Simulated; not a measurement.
# Ag2O: spin Hall conductivity from Wannier functions

Aim: the intrinsic spin Hall conductivity of Ag2O and its change with filling.

Main program and level: unnamed code; PBEsol, plane waves, spinors with spin–orbit coupling; Wannier interpolation.

The database entry behind the starting cell has ideal inner coordinates that were not refined, so it need not match the best structure at ambient conditions.

**1. The structure**

The structure is trigonal, space group P-3m1 (No. 164). Conventional cell: a = 3.072 Å, b = 3.072 Å, c = 4.941 Å, α = 90.00°, β = 90.00°, γ = 120.00°. Nearest to Ag lie 3 O at 2.16 Å. O has 6 Ag at 2.16 Å nearest. Farther neighbours and most contacts between anions are not listed.

As a file:

```cif
data_structure
_symmetry_space_group_name_H-M 'P 1'
_symmetry_Int_Tables_number 1
_cell_length_a 3.0720
_cell_length_b 3.0720
_cell_length_c 4.9410
_cell_angle_alpha 90.000
_cell_angle_beta 90.000
_cell_angle_gamma 120.000
_cell_volume 40.38
loop_
_atom_site_label
_atom_site_type_symbol
_atom_site_fract_x
_atom_site_fract_y
_atom_site_fract_z
_atom_site_occupancy
Ag1 Ag 0.33333 0.66667 0.25000 1
Ag2 Ag 0.66667 0.33333 0.75000 1
O3 O 0.00000 0.00000 0.00000 1
```

The cell is taken from the Crystallography Open Database. 

**2. Self-consistent run**

A spin Hall current needs spin–orbit coupling here, so the states are spinors from the start. The run fixes the density and the energy scale for the windows of the Wannier step. A path through the zone is solved too, as a test for the model.

Input file input.yaml:

```yaml
crystal:
  lattice:
    - [3.072, 0.0, 0.0]
    - [-1.536, 2.6604300404, 0.0]
    - [0.0, 0.0, 4.941]
  atoms:
    - { symbol: Ag, position: [0.3333333333, 0.6666666667, 0.25] }
    - { symbol: Ag, position: [0.6666666667, 0.3333333333, 0.75] }
    - { symbol: O, position: [0.0, 0.0, 0.0] }
kpoints:
  mp_grid: { grid: [8, 8, 4] }
  band_path:
    path:
      - [0.0, 0.0, 0.0]
      - [0.5, 0.0, 0.0]
      - [0.3333333333, 0.3333333333, 0.0]
      - [0.0, 0.0, 0.0]
      - [0.0, 0.0, 0.5]
      - [0.5, 0.0, 0.5]
    npoints: 15
scf:
  occupations: { method: gaussian, width: 0.01 }
  n_extra_bands: 6
  max_iter: 120
  convergence: { dr2_threshold: 1.0e-11 }
hamiltonian:
  xc: pbesol
magnetization:
  noncollinear: true
  spin_orbit: true
output:
  write_bands: true
  eigenvalues: true
checkpoint:
  write: ck
```

Launch:

```sh
dft run input.yaml --threads 2 --pin off --max-ram 5120MiB --backend cpu --events-out ev --progress --plain --runs-dir out
```

Numbers of over 12 decimals in the logs are rounded to 6 here.

The program printed:

```text
scf.n_extra_bands = 6 over 44 filled bands (N_el = 44.0): the run solves 50 bands
Engine: dft, aarch64-unknown-linux-gnu
Pseudopotentials: kind: paw_fr
Pseudopotential: Ag, paw_fr, valence charge 19, recommended cutoff 420 eV (normal), Ag.paw#standard-fr
Pseudopotential: O, paw_fr, valence charge 6, recommended cutoff 420 eV (normal), O.paw#standard-fr
Functional definition: PBEsol
  exchange = pbesol_x
  correlation = pbesol_c
non-collinear run that drives no moment, with spin-orbit: no starting moment large enough to seed its density (crystal.atoms[].spin), no starting occupations that ask for one, no magnetisation constraint and no magnetic field, so the semilocal B_xc is pinned to zero
Crystal: 3 atoms, lattice volume = 40.382 Å³
Basis set: ecut = 420 eV, 785 PW (Γ)
Bands: 50, of which v1, the nominal top of the filled ones, is band 44 counted from 1 (43 counted from 0)
Symmetry: 12 space group operations + 12 with time reversal
Magnetic group: BNS 164.86 (UNI 1316), of the structure as read, at distance tolerance 3.4e-5 Å
k-points: 35 of 256
Projection manifold: j_resolved (fully-relativistic pseudo-atomic orbitals)
Non-local potential: Ag, projectors of the file, l = 0: 3, l = 1: 4, l = 2: 4, l = 3: 2
Non-local potential: O, projectors of the file, l = 0: 2, l = 1: 4, l = 2: 2
PAW form: soft (Blöchl's): semilocal exchange-correlation on the pseudo side does not see the compensation charge
PAW frozen core: Ag, regenerated for the run's functional, and the local potential with it (the file was generated under x = pbe(κ = 0.804, μ = 0.219515), c = pbe(β = 0.066725))
PAW frozen core: O, regenerated for the run's functional, and the local potential with it (the file was generated under x = pbe(κ = 0.804, μ = 0.219515), c = pbe(β = 0.066725))
PAW one-centre angular grid: Ag, 590 points (default); XC on 96 Gauss nodes
PAW one-centre angular grid: O, 110 points (default); XC on 64 Gauss nodes
Initial density: superposition of atomic densities (chi_scale 0.1, normalization cell, long waves kept (reshape's long-wave potential 0.19 eV rms))
Initial wavefunctions: pseudopotential atomic-orbital guess
Functional: x = pbesol(κ = 0.804, μ = 0.123457), c = pbesol(β = 0.046)
SCF iter   1: F=—  HF=-15607.779562 eV  |F-HF|=—  |Δ(HF+E_count)|=         —  Δρ=9.14e-2  dr2=5.97e0  dr2_m=0.00e0 (ungated)  ethr=3.10e-3  |M|=0.00e0 ∫|m|=0.00e0 μB  |m|>n=0.0e0 m-floor=0.0e0 τ_xc=0.0e0  β_m=0.30  ⟨swp⟩=8.3  Hψ=4199  notcnv=0
preconditioner: auto → Resta (q_TF=auto, 2.768 Å⁻¹)  ε∞=11.8  [insulator: Δε(μ)=0.035 eV  Ē_g=9.413 eV  σ=0.010 eV  W_gap=0.84  n_scr=22 (ndim 8)  ℏωp=30.9 eV  f_vac=0.000  D(μ)=1.75/eV (n_scr^D=22)  ε∞_Penn≈11.8]
spin=Noncollinear: Resta preconditioning applied to the charge; magnetization (m_x, m_y, m_z) channels mix plain (no charge-response kernel on spin).
SCF iter   2: F=—  HF=-15607.006563 eV  |F-HF|=—  |Δ(HF+E_count)|=   7.73e-1  Δρ=3.67e-2  dr2=1.66e0  dr2_m=0.00e0 (ungated)  ethr=3.10e-3  |M|=0.00e0 ∫|m|=0.00e0 μB  |m|>n=0.0e0 m-floor=0.0e0 τ_xc=0.0e0  β_m=0.41  ⟨swp⟩=2.0  Hψ=1319  notcnv=0  defer=64
SCF iter   3: F=—  HF=-15606.755548 eV  |F-HF|=—  |Δ(HF+E_count)|=   2.51e-1  Δρ=1.49e-2  dr2=2.82e-1  dr2_m=0.00e0 (ungated)  ethr=3.10e-3  |M|=0.00e0 ∫|m|=0.00e0 μB  |m|>n=0.0e0 m-floor=0.0e0 τ_xc=0.0e0  β_m=0.55  ⟨swp⟩=2.5  Hψ=1225  notcnv=0  defer=62
SCF iter   4: F=—  HF=-15606.693708 eV  |F-HF|=—  |Δ(HF+E_count)|=   6.18e-2  Δρ=5.42e-3  dr2=2.70e-2  dr2_m=0.00e0 (ungated)  ethr=6.41e-4  |M|=0.00e0 ∫|m|=0.00e0 μB  |m|>n=0.0e0 m-floor=0.0e0 τ_xc=0.0e0  β_m=0.64  ⟨swp⟩=2.7  Hψ=1537  notcnv=0  defer=62
SCF iter   5: F=—  HF=-15606.688431 eV  |F-HF|=—  |Δ(HF+E_count)|=   5.28e-3  Δρ=2.54e-3  dr2=1.98e-3  dr2_m=0.00e0 (ungated)  ethr=6.14e-5  |M|=0.00e0 ∫|m|=0.00e0 μB  |m|>n=0.0e0 m-floor=0.0e0 τ_xc=0.0e0  β_m=0.77  ⟨swp⟩=2.2  Hψ=1283  notcnv=0  defer=62
SCF iter   6: F=—  HF=-15606.688171 eV  |F-HF|=—  |Δ(HF+E_count)|=   2.59e-4  Δρ=8.46e-4  dr2=1.42e-4  dr2_m=0.00e0 (ungated)  ethr=4.50e-6  |M|=0.00e0 ∫|m|=0.00e0 μB  |m|>n=0.0e0 m-floor=0.0e0 τ_xc=0.0e0  β_m=0.89  ⟨swp⟩=2.1  Hψ=1304  notcnv=0  defer=62
SCF iter   7: F=—  HF=-15606.688189 eV  |F-HF|=—  |Δ(HF+E_count)|=   1.82e-5  Δρ=3.97e-4  dr2=3.24e-5  dr2_m=0.00e0 (ungated)  ethr=3.23e-7  |M|=0.00e0 ∫|m|=0.00e0 μB  |m|>n=0.0e0 m-floor=0.0e0 τ_xc=0.0e0  β_m=0.81  ⟨swp⟩=2.0  Hψ=1362  notcnv=0  defer=62
SCF iter   8: F=—  HF=-15606.688187 eV  |F-HF|=—  |Δ(HF+E_count)|=   2.05e-6  Δρ=1.43e-4  dr2=4.45e-6  dr2_m=0.00e0 (ungated)  ethr=7.37e-8  |M|=0.00e0 ∫|m|=0.00e0 μB  |m|>n=0.0e0 m-floor=0.0e0 τ_xc=0.0e0  β_m=0.90  ⟨swp⟩=1.6  Hψ=927  notcnv=0  defer=62
SCF iter   9: F=—  HF=-15606.688177 eV  |F-HF|=—  |Δ(HF+E_count)|=   1.00e-5  Δρ=1.63e-5  dr2=1.17e-7  dr2_m=0.00e0 (ungated)  ethr=1.01e-8  |M|=0.00e0 ∫|m|=0.00e0 μB  |m|>n=0.0e0 m-floor=0.0e0 τ_xc=0.0e0  β_m=0.95  ⟨swp⟩=2.0  Hψ=1338  notcnv=0  defer=62
SCF iter  10: F=—  HF=-15606.688177 eV  |F-HF|=—  |Δ(HF+E_count)|=   9.26e-9  Δρ=4.22e-6  dr2=6.06e-9  dr2_m=0.00e0 (ungated)  ethr=2.66e-10  |M|=0.00e0 ∫|m|=0.00e0 μB  |m|>n=0.0e0 m-floor=0.0e0 τ_xc=0.0e0  β_m=0.98  ⟨swp⟩=2.5  Hψ=1185  notcnv=0  defer=62
SCF iter  11: F=—  HF=-15606.688177 eV  |F-HF|=—  |Δ(HF+E_count)|=  8.95e-10  Δρ=7.57e-7  dr2=2.09e-10  dr2_m=0.00e0 (ungated)  ethr=1.38e-11  |M|=0.00e0 ∫|m|=0.00e0 μB  |m|>n=0.0e0 m-floor=0.0e0 τ_xc=0.0e0  β_m=0.99  ⟨swp⟩=2.5  Hψ=1335  notcnv=0  defer=62
SCF iter  12: F=-15606.688177 eV  HF=-15606.688177 eV  |F-HF|=3.64e-12  |Δ(HF+E_count)|=  5.46e-12  Δρ=9.66e-8  dr2=2.77e-12  dr2_m=0.00e0 (ungated)  ethr=1.00e-12  |M|=0.00e0 ∫|m|=0.00e0 μB  |m|>n=0.0e0 m-floor=0.0e0 τ_xc=0.0e0  ⟨swp⟩=6.7  Hψ=2839  notcnv=0
SCF 1 converged in 12 iterations: F = -15606.688177 eV  dr2 = 2.77e-12
  greatest PAW one-centre occupation: 1.001 electrons in one spin orbital (limit 2), on the Ag atom at site 1 (counted from 0), in its partial waves of l = 0
NSCF: frozen V_eff on 76 k-points
SCF converged after 12 iterations
Magnetization: |M| = 0.0000 μB,  M = (+0.0000, +0.0000, +0.0000) μB
Absolute magnetization: 0.0000 μB (∫|m|)
  site 0: m = (+0.0000, +0.0000, +0.0000) μB, |m| = 0.0000 μB  (R = 0.89 Å)
  site 1: m = (+0.0000, +0.0000, +0.0000) μB, |m| = 0.0000 μB  (R = 0.89 Å)
  site 2: m = (+0.0000, +0.0000, +0.0000) μB, |m| = 0.0000 μB  (R = 0.89 Å)
Free energy (F): -15606.688177 eV
Harris-Foulkes:  -15606.688177 eV  (|F-HF|=3.64e-12)
Internal energy: -15606.687986 eV  (E = F + TS)
E sigma→0 (E₀):  -15606.688082 eV
Entropy (-TS):   -0.000191 eV (-0.064 meV/atom)
Fermi energy:    15.557926 eV
--- Per-component energies (eV) ---
  E_band       = -471.231819
  E_kinetic    = 1231.457892
  E_local      = -4838.448002  (includes V_loc(G=0)·N_el)
  E_nonlocal   = 214.519019
  E_hartree    = 2170.337453
  E_xc         = -439.516543
  E_vxc        = -561.367822  (∫ρ·V_xc dr)
  E_paw        = -7825.567012  (= ΣΔE_a)
  E_vpaw       = -858.070613  (= ΣTr[D̂ρ^β])
  E_aug_tail   = 0.002828  (compensation charges beyond the density's cutoff)
  E_ewald      = -6120.158688
  E_core_change = 0.685067  (= ΣΔE_core)
  E_smearing   = -0.000191  (= −TS)
  E_closure    = 0.000000  (closes the sum)
  Σ components = -15606.688177   (vs F -15606.688177, Δ=0.00e0)
--- Band table (eV; the first three rows and the last of 35) ---
  k-point 0: bands = [... 40 lower, 13.5500, 13.5500, 15.7577, 15.7577, 15.7804, 15.7804, 20.1444, 20.1444, ... 2 higher]
  k-point 1: bands = [... 40 lower, 14.1300, 14.1300, 15.5649, 15.5649, 15.5972, 15.5972, 18.1221, 18.1221, ... 2 higher]
  k-point 2: bands = [... 40 lower, 14.9852, 14.9852, 15.3541, 15.3541, 15.4011, 15.4011, 16.6206, 16.6206, ... 2 higher]
  k-point 34: bands = [... 40 lower, 14.2543, 14.2543, 14.8975, 14.8975, 19.0137, 19.0137, 20.4224, 20.4224, ... 2 higher]
```

Elapsed: 19 s, on 2 threads of Arm Neoverse V2, shared host; peak memory 0.45 GiB; 37 s of CPU time.

This step gave:

* Fermi energy: 15.56 eV

Electronic bands along the path, in eV, zero at the Fermi level; # counts the bands kept:

```csv
point,#21,#22,#23,#24,#25,#26,#27,#28
Γ,-2.01,-2.01,0.20,0.20,0.22,0.22,4.59,4.59
0.47 of the way,-1.30,-1.30,-0.89,-0.89,0.00,0.00,6.59,6.59
M,-1.52,-1.52,-0.67,-0.67,2.82,2.82,3.84,3.84
0.47 of the way,-1.21,-1.21,-0.74,-0.74,3.66,3.66,4.17,4.17
K,-1.82,-1.82,-0.10,-0.10,5.47,5.47,5.51,5.51
0.53 of the way,-1.20,-1.20,-0.83,-0.83,-0.18,-0.18,6.75,6.75
Γ,-2.01,-2.01,0.20,0.20,0.22,0.22,4.59,4.59
0.53 of the way,-1.36,-1.36,-0.01,-0.01,0.02,0.02,2.42,2.42
A,-0.57,-0.57,-0.20,-0.20,-0.16,-0.16,1.06,1.06
0.47 of the way,-1.37,-1.37,0.02,0.02,0.95,0.95,3.28,3.28
L,-1.69,-1.69,0.02,0.02,2.52,2.52,5.15,5.15
```

The run, held to time reversal, converged; its Fermi energy lies at 15.56 eV on this program's zero.

**3. Overlaps and projections**

The dense sums are done on a tight-binding model made from this coarse mesh. The frozen window covers the Fermi energy, where the model has to be best; the outer window reaches high to give the trial orbitals states to project on.

Trial orbitals: Ag 5s, Ag 4d, O 2s and O 2p (32 spinor functions). The windows are counted from the Fermi energy of the run before: outer to 12.4 eV above it, frozen to 0.7 eV.

input.yaml, the sections that differ from step 2:

```yaml
kpoints:
  mp_grid: { grid: [8, 8, 4] }
checkpoint:
  read: ck
output:
  wannier:
    kmesh: [5, 5, 3]
    projections:
      - { species: Ag, l: s, shell: 5 }
      - { species: Ag, l: d, shell: 4 }
      - { species: O, l: s, shell: 2 }
      - { species: O, l: p, shell: 2 }
    seedname: w
    disentanglement: { window: [-3.61, 28.01], frozen_window: [-3.61, 16.27] }
# crystal, scf, hamiltonian, magnetization: as in step 2
```

The program printed:

```text
[...]
Crystal: 3 atoms, lattice volume = 40.382 Å³
Basis set: ecut = 420 eV, 785 PW (Γ)
Bands: 50, of which v1, the nominal top of the filled ones, is band 44 counted from 1 (43 counted from 0)
[... 1 set-up line left out ...]
[...]
k-points: 35 of 256
Projection manifold: j_resolved (fully-relativistic pseudo-atomic orbitals)
[...]
Stability of the state it starts from, as read at its close in the noncollinear treatment: not read negative (Ritz values of 1 − χ₀K, real part plus size of imaginary part, from 0.98 to 1.0, by its mixing steps under the symmetry group of the SCF that read it)
[...]
iter 1 solved again at ethr=1.99e-6 eV; its pass at ethr=3.10e-3 eV (dr2=8.74e-4 eV) is discarded
SCF iter   1: F=—  HF=-15606.688165 eV  |F-HF|=—  |Δ(HF+E_count)|=         —  Δρ=3.28e-6  dr2=1.68e-9  dr2_m=0.00e0 (ungated)  ethr=1.99e-6  |M|=0.00e0 ∫|m|=0.00e0 μB  |m|>n=0.0e0 m-floor=0.0e0 τ_xc=0.0e0  β_m=0.30  ⟨swp⟩=2.2  Hψ=5808  notcnv=0
eigensolver tolerance schedule: the retry pair's looser diagonalisation over-reported the residual by 519780.64 of it (diagonalisation noise at an unbounded share of the residual, at the tolerance the schedule requests for it); recorded, not acted on — ethr = c·dr2/N_el stays at c = 1.0e-1
[...]
SCF iter   2: F=—  HF=-15606.688177 eV  |F-HF|=—  |Δ(HF+E_count)|=   1.22e-5  Δρ=1.41e-6  dr2=4.91e-10  dr2_m=0.00e0 (ungated)  ethr=3.82e-12  |M|=0.00e0 ∫|m|=0.00e0 μB  |m|>n=0.0e0 m-floor=0.0e0 τ_xc=0.0e0  β_m=0.25  ⟨swp⟩=3.5  Hψ=2449  notcnv=0
[...]
SCF iter   6: F=-15606.688177 eV  HF=-15606.688177 eV  |F-HF|=0.00e0  |Δ(HF+E_count)|=  1.82e-12  Δρ=1.66e-7  dr2=4.66e-12  dr2_m=0.00e0 (ungated)  ethr=1.00e-12  |M|=0.00e0 ∫|m|=0.00e0 μB  |m|>n=0.0e0 m-floor=0.0e0 τ_xc=0.0e0  ⟨swp⟩=2.0  Hψ=1784  notcnv=0
SCF 1 converged in 6 iterations: F = -15606.688177 eV  dr2 = 4.66e-12
[...]
NSCF: frozen V_eff on 15 k-points
the Wannier pass solved 15 of the 75 points of its mesh, and has the states at the others by symmetry: states obtained by the crystal's operations at points that were solved too leave a residual of 4.95e-13 eV (read by the count's bands and the next), within 8.33e-6 eV
[...]
SCF converged after 6 iterations
Magnetization: |M| = 0.0000 μB,  M = (+0.0000, +0.0000, +0.0000) μB
Absolute magnetization: 0.0000 μB (∫|m|)
  site 0: m = (+0.0000, +0.0000, +0.0000) μB, |m| = 0.0000 μB  (R = 0.89 Å)
  site 1: m = (+0.0000, +0.0000, +0.0000) μB, |m| = 0.0000 μB  (R = 0.89 Å)
  site 2: m = (+0.0000, +0.0000, +0.0000) μB, |m| = 0.0000 μB  (R = 0.89 Å)
Free energy (F): -15606.688177 eV
[...]
Internal energy: -15606.687986 eV  (E = F + TS)
E sigma→0 (E₀):  -15606.688082 eV
Entropy (-TS):   -0.000191 eV (-0.064 meV/atom)
Fermi energy:    15.557927 eV
[...]
--- Band table (eV; the first three rows and the last of 35) ---
  k-point 0: bands = [... 40 lower, 13.5500, 13.5500, 15.7577, 15.7577, 15.7804, 15.7804, 20.1444, 20.1444, ... 2 higher]
  k-point 1: bands = [... 40 lower, 14.1300, 14.1300, 15.5649, 15.5649, 15.5972, 15.5972, 18.1221, 18.1221, ... 2 higher]
  k-point 2: bands = [... 40 lower, 14.9852, 14.9852, 15.3541, 15.3541, 15.4011, 15.4011, 16.6206, 16.6206, ... 2 higher]
  k-point 34: bands = [... 40 lower, 14.2543, 14.2543, 14.8975, 14.8975, 19.0137, 19.0137, 20.4224, 20.4224, ... 2 higher]
```

Run time: 19 s. Hardware: 2 threads; peak memory 0.52 GiB; 36 s of CPU time.

The run wrote the overlaps, projections and energies for the next step.

**4. Outcome**

| Item | Value |
| --- | --- |
| Hall conductivities | none obtained |

**Reading.** No Hall value is taken from this chain: it ended before the sums over the zone.

[Logs and program files are shortened in this print: banners, set-up blocks, solver, clock and traceback lines can be left out without a mark of their own.]

[Logs are printed without paths, hosts, clocks, repeated set-up lines and the standing remarks that a program may print on its own settings, such as how far it seeks lower states.]

[Hosts, paths, dates, database ids (printed as entryN), source tags and the programs' standing remarks are cut or masked in the printed files.]

[Where a cell is said to come from a database of computed structures, the database is the Materials Project.]

[Lattice constants of own cells that a recipe calls measured were typed without a cited source.]
